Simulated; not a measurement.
# ZnBr2 (model structure) sheet: optical absorption, part 2 of 2

Aim: how much light one layer of ZnBr2 (model structure) absorbs, and at which energies. The structure is a model built here, which may or may not match a known phase.

DFT, PBE, plane-wave PAW, default files, scalar-relativistic, independent-particle optical response without local fields.

So far: The starting structure; Relaxation.

## Step 3: Ground state and bands

The self-consistent density comes first; it also tells whether there is a gap, which decides the occupations and the need for a Drude term.

This step: DFT, PBE, plane-wave PAW, default files, scalar-relativistic, ground state.

The cell differs from the one that the last finished run ended in (c 29.665 → 17.960 Å).

File input.yaml:

```yaml
crystal:
  lattice:
    - [3.9116482286, 0.0, 0.0]
    - [0.0, 3.9116482286, 0.0]
    - [0.0, 0.0, 17.96]
  atoms:
    - { symbol: Br, position: [0.5, 0.0, 0.5824948286] }
    - { symbol: Br, position: [0.0, 0.5, 0.4175051714] }
    - { symbol: Zn, position: [0.0, 0.0, 0.5] }
kpoints:
  mp_grid: { grid: [7, 7, 1] }
  band_path:
    path: [[0.5, 0.5, 0.0], [0.0, 0.0, 0.0], [0.0, 0.5, 0.0], [0.5, 0.5, 0.0]]
    npoints: 20
scf:
  occupations: { method: fermi_dirac, width: 0.05 }
  n_extra_bands: 7
hamiltonian:
  xc: pbe
  pseudopotentials: { kind: paw }
output:
  forces: true
  stress: true
  populations: true
  write_bands: true
  write_density: true
  write_potential: true
  elf: true
  volumetric_format: npy
```

Command:

```bash
dft run input.yaml --threads 4 --pin off --max-ram 8192MiB --backend cpu --events-out ev --progress --plain --runs-dir out
```

Numbers of over 12 decimals in the logs are rounded to 6 here.

The program printed:

```text
[...]
Crystal: 3 atoms, lattice volume = 274.806 Å³
Basis set: ecut = 420 eV, 5437 PW (Γ), exchange–correlation on 54×54×250 points (8 copies of the dense FFT grid, shifted against one another)
Bands: 20, of which v1, the nominal top of the filled ones, is band 13 counted from 1 (12 counted from 0)
Symmetry: 8 space group operations
[...]
k-points: 10 of 49
[...]
SCF iter   1: F=—  HF=-8888.093789 eV  |F-HF|=—  |Δ(HF+E_count)|=         —  Δρ=4.33e-4  dr2=1.71e-3  ethr=1.77e-3  ⟨swp⟩=8.5  Hψ=1380  notcnv=0  defer=4
[...]
SCF iter   6: F=-8888.094692 eV  HF=-8888.094692 eV  |F-HF|=6.09e-8  |Δ(HF+E_count)|=   1.31e-6  Δρ=4.19e-6  dr2=7.36e-8  ethr=3.85e-10  ⟨swp⟩=16.6  Hψ=1931  notcnv=0
SCF 1 converged in 6 iterations: F = -8888.094692 eV  dr2 = 7.36e-8
[...]
NSCF: frozen V_eff on 61 k-points
WARN: The output density's exchange-correlation potential varies sharply where the density is thin. Do not read a vacuum level from v_tot or v_xc, or from such a field of the output density. On a cell that repeats whose density bears no net charge and no dipole along the vacuum's axis use v_es (v_loc + v_h of the components); under efield.dipole_correction with no amplitude use v_es + v_field, which holds any externa [...]
SCF converged after 6 iterations
Free energy (F): -8888.094692 eV
[...]
Internal energy: -8888.094692 eV  (E = F + TS)
E sigma→0 (E₀):  -8888.094692 eV
Fermi energy:    -2.330938 eV
[...]
--- Forces (eV/Å), atoms counted from 1 ---
  atom   1  Br    -0.00000000     0.00000000     0.00031175
  atom   2  Br     0.00000000     0.00000000    -0.00031175
  atom   3  Zn    -0.00000000     0.00000000     0.00000000
  max |Σ_I F_I| component: 1.31e-26 eV/Å
--- Stress (GPa, compression-positive) ---
       -0.000315       0.000000       0.000000
        0.000000      -0.000315       0.000000
        0.000000       0.000000       0.000458
  P = ⅓ Tr σ = -0.0001 GPa (-0.001 kbar)
--- Band table (eV; the first three rows and the last of 10) ---
  k-point 0: bands = [... 9 lower, -5.3010, -4.7962, -4.1310, -4.1310, -0.6945, 1.0448, 2.5394, 2.6215, ... 3 higher]
  k-point 1: bands = [... 9 lower, -5.2362, -4.8104, -4.4134, -4.1186, -0.3327, 1.5683, 2.6258, 2.7613, ... 3 higher]
  k-point 2: bands = [... 9 lower, -5.1093, -5.0825, -4.6923, -4.0947, 0.0371, 2.4465, 2.8878, 3.2756, ... 3 higher]
  k-point 9: bands = [... 9 lower, -5.7156, -5.5420, -5.3637, -5.0181, 0.9830, 2.0066, 2.0524, 4.5298, ... 3 higher]
--- Löwdin populations: 3 sites ---
  site symbol       q [e]
     0     Br      7.5217
     1     Br      7.5217
     2     Zn     10.7482
  spilling = 0.008016 (of n_electrons = 26.000000)
```

It took 2.8 s on 4 threads of Intel Xeon 6975P-C (Granite Rapids), shared host; peak memory 0.61 GiB.

Read-outs, printed or worked out from the files:

```
free energy                  : -8888.0947 eV
Fermi energy                 : -2.331 eV
gap by band count            : 3.387 eV
electrons                    : 26
symmetry operations          : 8
gap on the k-mesh            : 3.387 eV
gap on the path              : 3.386 eV
least direct gap on the path : 3.436 eV
```

There is a gap, 3.39 eV on the path, so no carriers' term is needed.

Electronic bands along the path, in eV, zero at the Fermi level; v1 is the highest filled band, c1 the lowest empty one:

| point | v4 | v3 | v2 | v1 | c1 | c2 | c3 | c4 |
| --- | --- | --- | --- | --- | --- | --- | --- | --- |
| M | -3.22 | -3.22 | -3.22 | -2.78 | 3.27 | 4.24 | 4.24 | 6.88 |
| halfway | -3.49 | -2.82 | -2.52 | -2.21 | 3.27 | 4.97 | 5.20 | 5.84 |
| Γ | -2.97 | -2.46 | -1.80 | -1.80 | 1.64 | 3.38 | 4.87 | 4.95 |
| halfway | -2.79 | -2.69 | -2.31 | -1.77 | 2.31 | 4.64 | 5.06 | 5.45 |
| X | -2.89 | -2.62 | -2.60 | -1.75 | 2.41 | 5.28 | 5.83 | 6.58 |
| halfway | -3.71 | -2.96 | -2.74 | -2.38 | 3.27 | 4.84 | 5.01 | 6.50 |
| M | -3.22 | -3.22 | -3.22 | -2.78 | 3.27 | 4.24 | 4.24 | 6.88 |

Electrostatic potential energy in the ca plane at fractional y = 0.000, with atoms of Br and Zn within 0.2 Å of it. With pseudopotentials it is smooth inside the atoms' cores, unlike the true potential.

Ten even steps from '0' (-43 eV) to '9' (3 eV), each cell a mean:
```
99999999999999999998400268999999999999999999
99999999999999999999744688899999999999999999
99999999999999999999988853379999999999999999
99999999999999999999999700028999999999999999
99999999999999999999999600018999999999999999
99999999999999999999998720048999999999999999
99999999999999999999876776689999999999999999
99999999999999999998621478999999999999999999
99999999999999999998300168999999999999999999
```
Atoms in or near the plane, at fractional coordinates: Br at (0.58, 0.50), Zn at (0.50, 0.00).

Valence density in the ca plane at fractional y = 0.000, with atoms of Br and Zn within 0.2 Å of it. It is the smooth field of the valence electrons, not physical close to the nuclei.

Ten steps, logarithmic in the rise over the least value, from '0' (0 e/Å³) to '9' (29 e/Å³), each cell a mean:
```
00000000000000000001278410000000000000000000
00000000000000000000123211100000000000000000
00000000000000000000001223221000000000000000
00000000000000000000001232231000000000000000
00000000000000000000001231232000000000000000
00000000000000000000001233321000000000000000
00000000000000000000011122210000000000000000
00000000000000000000245311000000000000000000
00000000000000000001389510000000000000000000
```
Atoms in or near the plane, at fractional coordinates: Br at (0.58, 0.50), Zn at (0.50, 0.00).

## Step 4: Spectrum

With the density converged, the vertical transitions are summed over the zone.

This step: DFT, PBE, plane-wave PAW, default files, scalar-relativistic, independent-particle optical response without local fields.

input.yaml, the sections that differ from step 3:

```yaml
kpoints:
  mp_grid: { grid: [7, 7, 1] }
scf:
  occupations: { method: fixed }
output:
  optics:
    e_range: [0, 20]
    de: 0.05
    sigma: 0.05
    nscf_kmesh: { grid: [12, 12, 1] }
    bands: { spectra_wanted_up_to: 20 }
# crystal, hamiltonian: as in step 3
```

The program printed:

```text
[...]
Crystal: 3 atoms, lattice volume = 274.806 Å³
Basis set: ecut = 420 eV, 5437 PW (Γ)
Bands: 17, of which v1, the nominal top of the filled ones, is band 13 counted from 1 (12 counted from 0)
Symmetry: 8 space group operations
[...]
k-points: 10 of 49
[...]
SCF iter   1: F=—  HF=-8888.094413 eV  |F-HF|=—  |Δ(HF+E_count)|=         —  Δρ=4.30e-4  dr2=1.04e-3  ethr=1.77e-3  ⟨swp⟩=6.0  Hψ=943  notcnv=0  defer=20
[...]
SCF iter  10: F=-8888.094951 eV  HF=-8888.094951 eV  |F-HF|=0.00e0  |Δ(HF+E_count)|=    0.00e0  Δρ=5.39e-9  dr2=1.14e-13  ethr=1.00e-12  ⟨swp⟩=8.6  Hψ=847  notcnv=0
SCF 1 converged in 10 iterations: F = -8888.094951 eV  dr2 = 1.14e-13
[...]
output.optics: what the bands over the 89 summed would add to eps1, eps2 and the energy-loss function is held between a lower and an upper bound (6 Lanczos steps). eps1, eps2 and their loss function (loss_summed_bands) are given on every row as the summed bands alone make them. Along an axis, on a row where the two bounds hold the loss function to about 1 % of the greater of itself and 0.5 % of |1/eps|, its cell (loss_completed) is given, with the completed eps1 and eps2 that it is formed of (a cell that is left empty reads nan in the table and null in the record). The two bounds hold it so along every axis on all 401 rows up to 20.000 eV. [rest of the remark cut]
SCF converged after 10 iterations
Free energy (F): -8888.094951 eV
[...]
Internal energy: -8888.094951 eV  (E = F + TS)
E sigma→0 (E₀):  -8888.094951 eV
Fermi energy:    -4.081967 eV
[...]
--- Band table (eV; the first three rows and the last of 10) ---
  k-point 0: bands = [... 9 lower, -5.3015, -4.7966, -4.1314, -4.1314, -0.6949, 1.0445, 2.5303, 2.6207]
  k-point 1: bands = [... 9 lower, -5.2366, -4.8108, -4.4138, -4.1190, -0.3331, 1.5680, 2.6227, 2.7557]
  k-point 2: bands = [... 9 lower, -5.1097, -5.0830, -4.6927, -4.0951, 0.0368, 2.4460, 2.8876, 3.2695]
  k-point 9: bands = [... 9 lower, -5.7161, -5.5424, -5.3641, -5.0185, 0.9826, 2.0064, 2.0522, 4.5293]
```

Run time: 20 s. Hardware: 4 threads; peak memory 1.3 GiB.

Read-outs, printed or worked out from the files:

| Property | Result |
| --- | --- |
| static polarisability along x | 1.404 Å |
| onset (0.5 % absorbance, or the direct gap if higher) | 3.436 eV |
| strongest absorbance peak | 9.565 eV |
| peak absorbance | 20.65 % |
| least direct gap on the mesh | 3.436 eV |
| bands summed | 89 |
| spectra valid up to | 27.10 eV |
| program's estimate of the k-sum error in Im epsilon | 0.06 % |
| electrons in the f-sum | 16.67 |

The absorbance of the free sheet, E ∥ x or y has structure finer than the step of the table below, so its rows give means over 1 eV, whole bins alone (the curve runs from 0 to 20 eV). Peaks (eV: height): 5.1: 13.6, 6.5: 9.20, 7.0: 10.2, 7.5: 13.7, 7.8: 12.1, 8.4: 14.2, 9.6: 20.5.

The absorbance of the free sheet, E ∥ x or y by photon energy; means over each step:

| photon energy (eV) | absorbance of the free sheet, E ∥ x or y (%) |
| --- | --- |
| 2 | 0 |
| 3 | 0.0862 |
| 4 | 1.39 |
| 5 | 5.58 |
| 6 | 4.68 |
| 7 | 8.27 |
| 8 | 9.45 |
| 9 | 10.9 |
| 10 | 13.2 |
| 11 | 6.61 |
| 12 | 7.36 |
| 13 | 4.99 |
| 14 | 3.83 |
| 15 | 3.76 |
| 16 | 3.38 |
| 17 | 3.44 |
| 18 | 3.32 |
| 19 | 2.88 |

The Im polarisability per area, E ∥ x or y has structure finer than the step of the table below, so its rows give means over 0.5 eV, whole bins alone (the curve runs from 0 to 20 eV). Peaks (eV: height): 5.10: 4.89, 6.50: 2.46, 7.05: 2.54, 7.45: 3.36, 7.80: 2.77, 8.45: 3.09, 9.55: 4.31.

Im polarisability per area, E ∥ x or y against photon energy; means over each step:

| photon energy (eV) | Im polarisability per area, E ∥ x or y (Å) |
| --- | --- |
| 3.0 | 0 |
| 3.5 | 0.371 |
| 4.0 | 0.621 |
| 4.5 | 0.483 |
| 5.0 | 2.48 |
| 5.5 | 1.65 |
| 6.0 | 1.05 |
| 6.5 | 1.69 |
| 7.0 | 1.95 |
| 7.5 | 2.46 |
| 8.0 | 1.81 |
| 8.5 | 2.45 |
| 9.0 | 1.79 |
| 9.5 | 3.00 |
| 10.0 | 2.18 |
| 10.5 | 1.64 |
| 11.0 | 0.959 |
| 11.5 | 0.861 |
| 12.0 | 1.10 |
| 12.5 | 0.853 |
| 13.0 | 0.609 |
| 13.5 | 0.578 |
| 14.0 | 0.428 |
| 14.5 | 0.444 |
| 15.0 | 0.408 |
| 15.5 | 0.365 |
| 16.0 | 0.336 |
| 16.5 | 0.359 |
| 17.0 | 0.334 |
| 17.5 | 0.272 |
| 18.0 | 0.293 |
| 18.5 | 0.287 |
| 19.0 | 0.248 |
| 19.5 | 0.248 |

Table of Re polarisability per area, E ∥ x or y by photon energy:

photon energy (eV), Re polarisability per area, E ∥ x or y (Å) and a bar from the least value:
```
      0.0       1.40 ##############
      0.5       1.41 ##############
      1.0       1.44 ##############
      1.5       1.48 ##############
      2.0       1.55 ##############
      2.5       1.66 ###############
      3.0       1.85 ################
      3.5       2.32 ##################
      4.0       2.07 #################
      4.5       2.37 ###################
      5.0       4.68 ##############################
      5.5       0.68 ##########
      6.0       1.25 #############
      6.5       1.33 #############
      7.0       1.86 ################
      7.5       0.32 ########
      8.0       0.39 #########
      8.5       0.36 #########
      9.0       0.75 ##########
      9.5       1.17 #############
     10.0      -1.01 ##
     10.5      -1.36 
     11.0      -1.02 ##
     11.5      -0.55 ####
     12.0      -0.71 ###
     12.5      -1.02 ##
     13.0      -0.69 ###
     13.5      -0.79 ###
     14.0      -0.61 ####
     14.5      -0.49 ####
     15.0      -0.55 ####
     15.5      -0.44 #####
     16.0      -0.50 ####
     16.5      -0.33 #####
     17.0      -0.52 ####
     17.5      -0.38 #####
     18.0      -0.37 #####
     18.5      -0.46 ####
     19.0      -0.31 #####
     19.5      -0.34 #####
     20.0      -0.35 #####
```

## Step 5: Static response with local fields

A static field by perturbation theory: the induced potential is included, and the Born charges come with it.

This step: DFT, PBE, plane-wave PAW, default files, scalar-relativistic, static field response by perturbation theory with local fields.

input.yaml, the sections that differ from step 4:

```yaml
crystal:
  lattice:
    - [3.9116482286, 0.0, 0.0]
    - [0.0, 3.9116482286, 0.0]
    - [0.0, 0.0, 17.96]
  atoms:
    - { symbol: Br, position: [0.5, 0.0, 0.5824948286] }
    - { symbol: Br, position: [0.0, 0.5, 0.4175051714] }
    - { symbol: Zn, position: [0.0, 0.0, 0.5] }
  periodic: [true, true, false]
dielectric: {}
# kpoints, scf, hamiltonian: as in step 4
# output: removed
```

The program printed:

```text
[...]
Warning: crystal.symmetry: narrowed to the stabiliser of the run's FFT grids — unitary ops 8 → 4. A dielectric: run reduces its k-points by its symmetry operations and, unless it solves one direction alone, fills in the field directions that it does not solve by them, which is exact only for operations that map its FFT grids onto themselves: under any other, a row that it fills in would bear another direction's share of the grids' error, or an atom's Born charges a like atom's. Excluded: 4 operations. The run can therefore solve more perturbations, solve them on more k-points, or both, and cost more. [rest of the remark cut]
[...]
Crystal: 3 atoms, lattice volume = 454.844 Å³
Basis set: ecut = 420 eV, 8971 PW (Γ), exchange–correlation on 54×54×400 points (8 copies of the dense FFT grid, shifted against one another)
Bands: 17, of which v1, the nominal top of the filled ones, is band 13 counted from 1 (12 counted from 0)
Symmetry: 8 space group operations
k-points: 25 of 49 (irreducible under 1 space group operation, time reversal used)
[...]
SCF iter   1: F=—  HF=-8888.092839 eV  |F-HF|=—  |Δ(HF+E_count)|=         —  Δρ=3.55e-4  dr2=1.01e-3  ethr=1.77e-3  ⟨swp⟩=7.0  Hψ=2583  notcnv=0  defer=48
[...]
SCF iter   9: F=-8888.094695 eV  HF=-8888.094695 eV  |F-HF|=5.46e-12  |Δ(HF+E_count)|=  5.60e-10  Δρ=5.14e-8  dr2=8.68e-12  ethr=1.00e-12  ⟨swp⟩=14.6  Hψ=2785  notcnv=0
SCF 1 converged in 9 iterations: F = -8888.094695 eV  dr2 = 8.68e-12
[...]
DFPT response loops at Γ: preconditioner auto → none (the input reference at scf.mixing.eps_inf says where Resta's filter doesn't serve); β = 0.50; Broyden in place of MSR1
── the response to a field inside a basis, on 8×8×1 k-points: an SCF that follows is theirs, and a resumed run solves both again ──
Bands: 14, of which v1, the nominal top of the filled ones, is band 13 counted from 1 (12 counted from 0)
k-points: 16 of 64 (irreducible under 4 space group operations)
[...]
Eigensolver: Dense (16 Hₖ)
SCF iter   1: F=—  HF=-8888.092157 eV  |F-HF|=—  |Δ(HF+E_count)|=         —  Δρ=5.25e-5  dr2=4.39e-6  ethr=1.00e-1
[...]
SCF iter   4: F=-8888.092161 eV  HF=-8888.092161 eV  |F-HF|=5.34e-9  |Δ(HF+E_count)|=   1.17e-6  Δρ=1.42e-6  dr2=5.53e-9  ethr=6.14e-9
SCF 1 converged in 4 iterations: F = -8888.092161 eV  dr2 = 5.53e-9
[...]
SCF converged after 9 iterations
Free energy (F): -8888.094695 eV
[...]
Internal energy: -8888.094695 eV  (E = F + TS)
E sigma→0 (E₀):  -8888.094695 eV
Fermi energy:    -6.982646 eV
[...]
--- Band table (eV; the first three rows and the last of 25) ---
  k-point 0: bands = [... 9 lower, -8.2021, -7.6972, -7.0320, -7.0320, -3.5955, -1.8563 (-1.8563°), -0.3453, -0.3106]
  k-point 1: bands = [... 9 lower, -8.1372, -7.7114, -7.3145, -7.0197, -3.2337, -1.3329 (-1.3329°), -0.2870, -0.1280]
  k-point 2: bands = [... 9 lower, -8.0103, -7.9836, -7.5934, -6.9958, -2.8639, -0.4555 (-0.4555°), -0.0142, 0.3916]
  k-point 24: bands = [... 9 lower, -8.3822, -8.1080, -7.8368, -7.2453, -2.3403, -0.0276, 0.3578, 0.9887]
  ° read free of the cell's end (the report's vacuum.weakly_bound_levels)
--- Dielectric response (ions clamped): 3 representative field directions + reference, inside a basis on a mesh of 64 k-points (Σ response iterations 15) ---
  ε∞ (high-frequency dielectric tensor):
        1.523886     0.000000    -0.000000
        0.000000     1.523886     0.000000
       -0.000000     0.000000     1.142816
  α∞ (the layer's polarisability for a field applied outside it; Å, Gaussian; ε∞ is over the cell's 29.726 Å):
        1.239280     0.000000    -0.000000
        0.000000     1.239280     0.000000
       -0.000000     0.000000     0.337838
  Born effective charges Z* (e; rows j = field, columns β = displacement):
    site 0:
        -1.77031    0.00000    0.00000
         0.00000   -0.48678    0.00000
        -0.00000    0.00000   -0.22141
    site 1:
        -0.48678    0.00000    0.00000
         0.00000   -1.77031    0.00000
        -0.00000    0.00000   -0.22141
    site 2:
         2.25709    0.00000   -0.00000
         0.00000    2.25709    0.00000
         0.00000    0.00000    0.44281
  Z* charge neutrality: 1.173e-3 e pre-enforcement
  solved inside a basis spanned on kpoints, on 8×8×1 k-points, its susceptibility summed on 12×12×1: ε∞ is read to err by 2.3e-3, Z* by 1.4e-2 e (field_mesh: kpoints solves on kpoints); Z* is corrected for what the basis lacks
```

Elapsed: 29 s, on 4 threads; peak memory 1.5 GiB; 99 s of CPU time.

Read-outs, printed or worked out from the files:

| Property | Result |
| --- | --- |
| static polarisability along x | 1.239 Å |

Polarisability per area with local fields (Å):

```
1.24 0.00 0.00
0.00 1.24 0.00
0.00 0.00 0.34
```

Diagonal elements. Born, by row:

| atom | Z*xx (e) | Z*yy (e) | Z*zz (e) |
| --- | --- | --- | --- |
| Br1 | -1.77 | -0.487 | -0.221 |
| Br2 | -0.487 | -1.77 | -0.221 |
| Zn3 | 2.257 | 2.257 | 0.443 |

The principal values of the polarisability per area with local fields are 0.34, 1.24 and 1.24 Å.

## Step 6: What came out

| Quantity | Value |
| --- | --- |
| gap on the path | 3.39 eV |
| least direct gap on the path | 3.44 eV |
| static polarisability along x | 1.40 Å |
| onset (0.5 % absorbance, or the direct gap if higher) | 3.44 eV |
| strongest absorbance peak | 9.56 eV |
| peak absorbance | 20.7 % |
| static polarisability along x (static response with local fields) | 1.24 Å |

In words: At this level (PBE, independent particles) the ZnBr2 sheet has a static in-plane polarisability of 1.40 Å (1.24 Å with local fields) and absorbs 0.0 % of green light at normal incidence. The gap is indirect (3.39 eV), so absorption without phonons can begin only at the direct gap of 3.44 eV. In the base run the highest peak of the absorbance is 20.7 % of normally incident light, at 9.56 eV (E ∥ x, up to 20 eV). With local fields and the functional's kernel the static response is 1.24 against 1.40 for independent particles (-12 %). In the base spectrum excitons and phonon-assisted transitions are missing, and so are local fields; PBE gaps are as a rule too small, which pulls the onset down and the polarisability up. In the base run ε includes the program's bounded estimate of what the bands above those summed add. In the base run the cell is 18.0 Å high, and the in-plane polarisability is (ε − 1) times that height over 4π; a run in another cell uses its own height.

[Logs are printed without paths, hosts, clocks, repeated set-up lines and the standing remarks that a program may print on its own settings, such as how far it seeks lower states.]

[Hosts, paths, dates, database ids (printed as entryN), source tags and the programs' standing remarks are cut or masked in the printed files.]
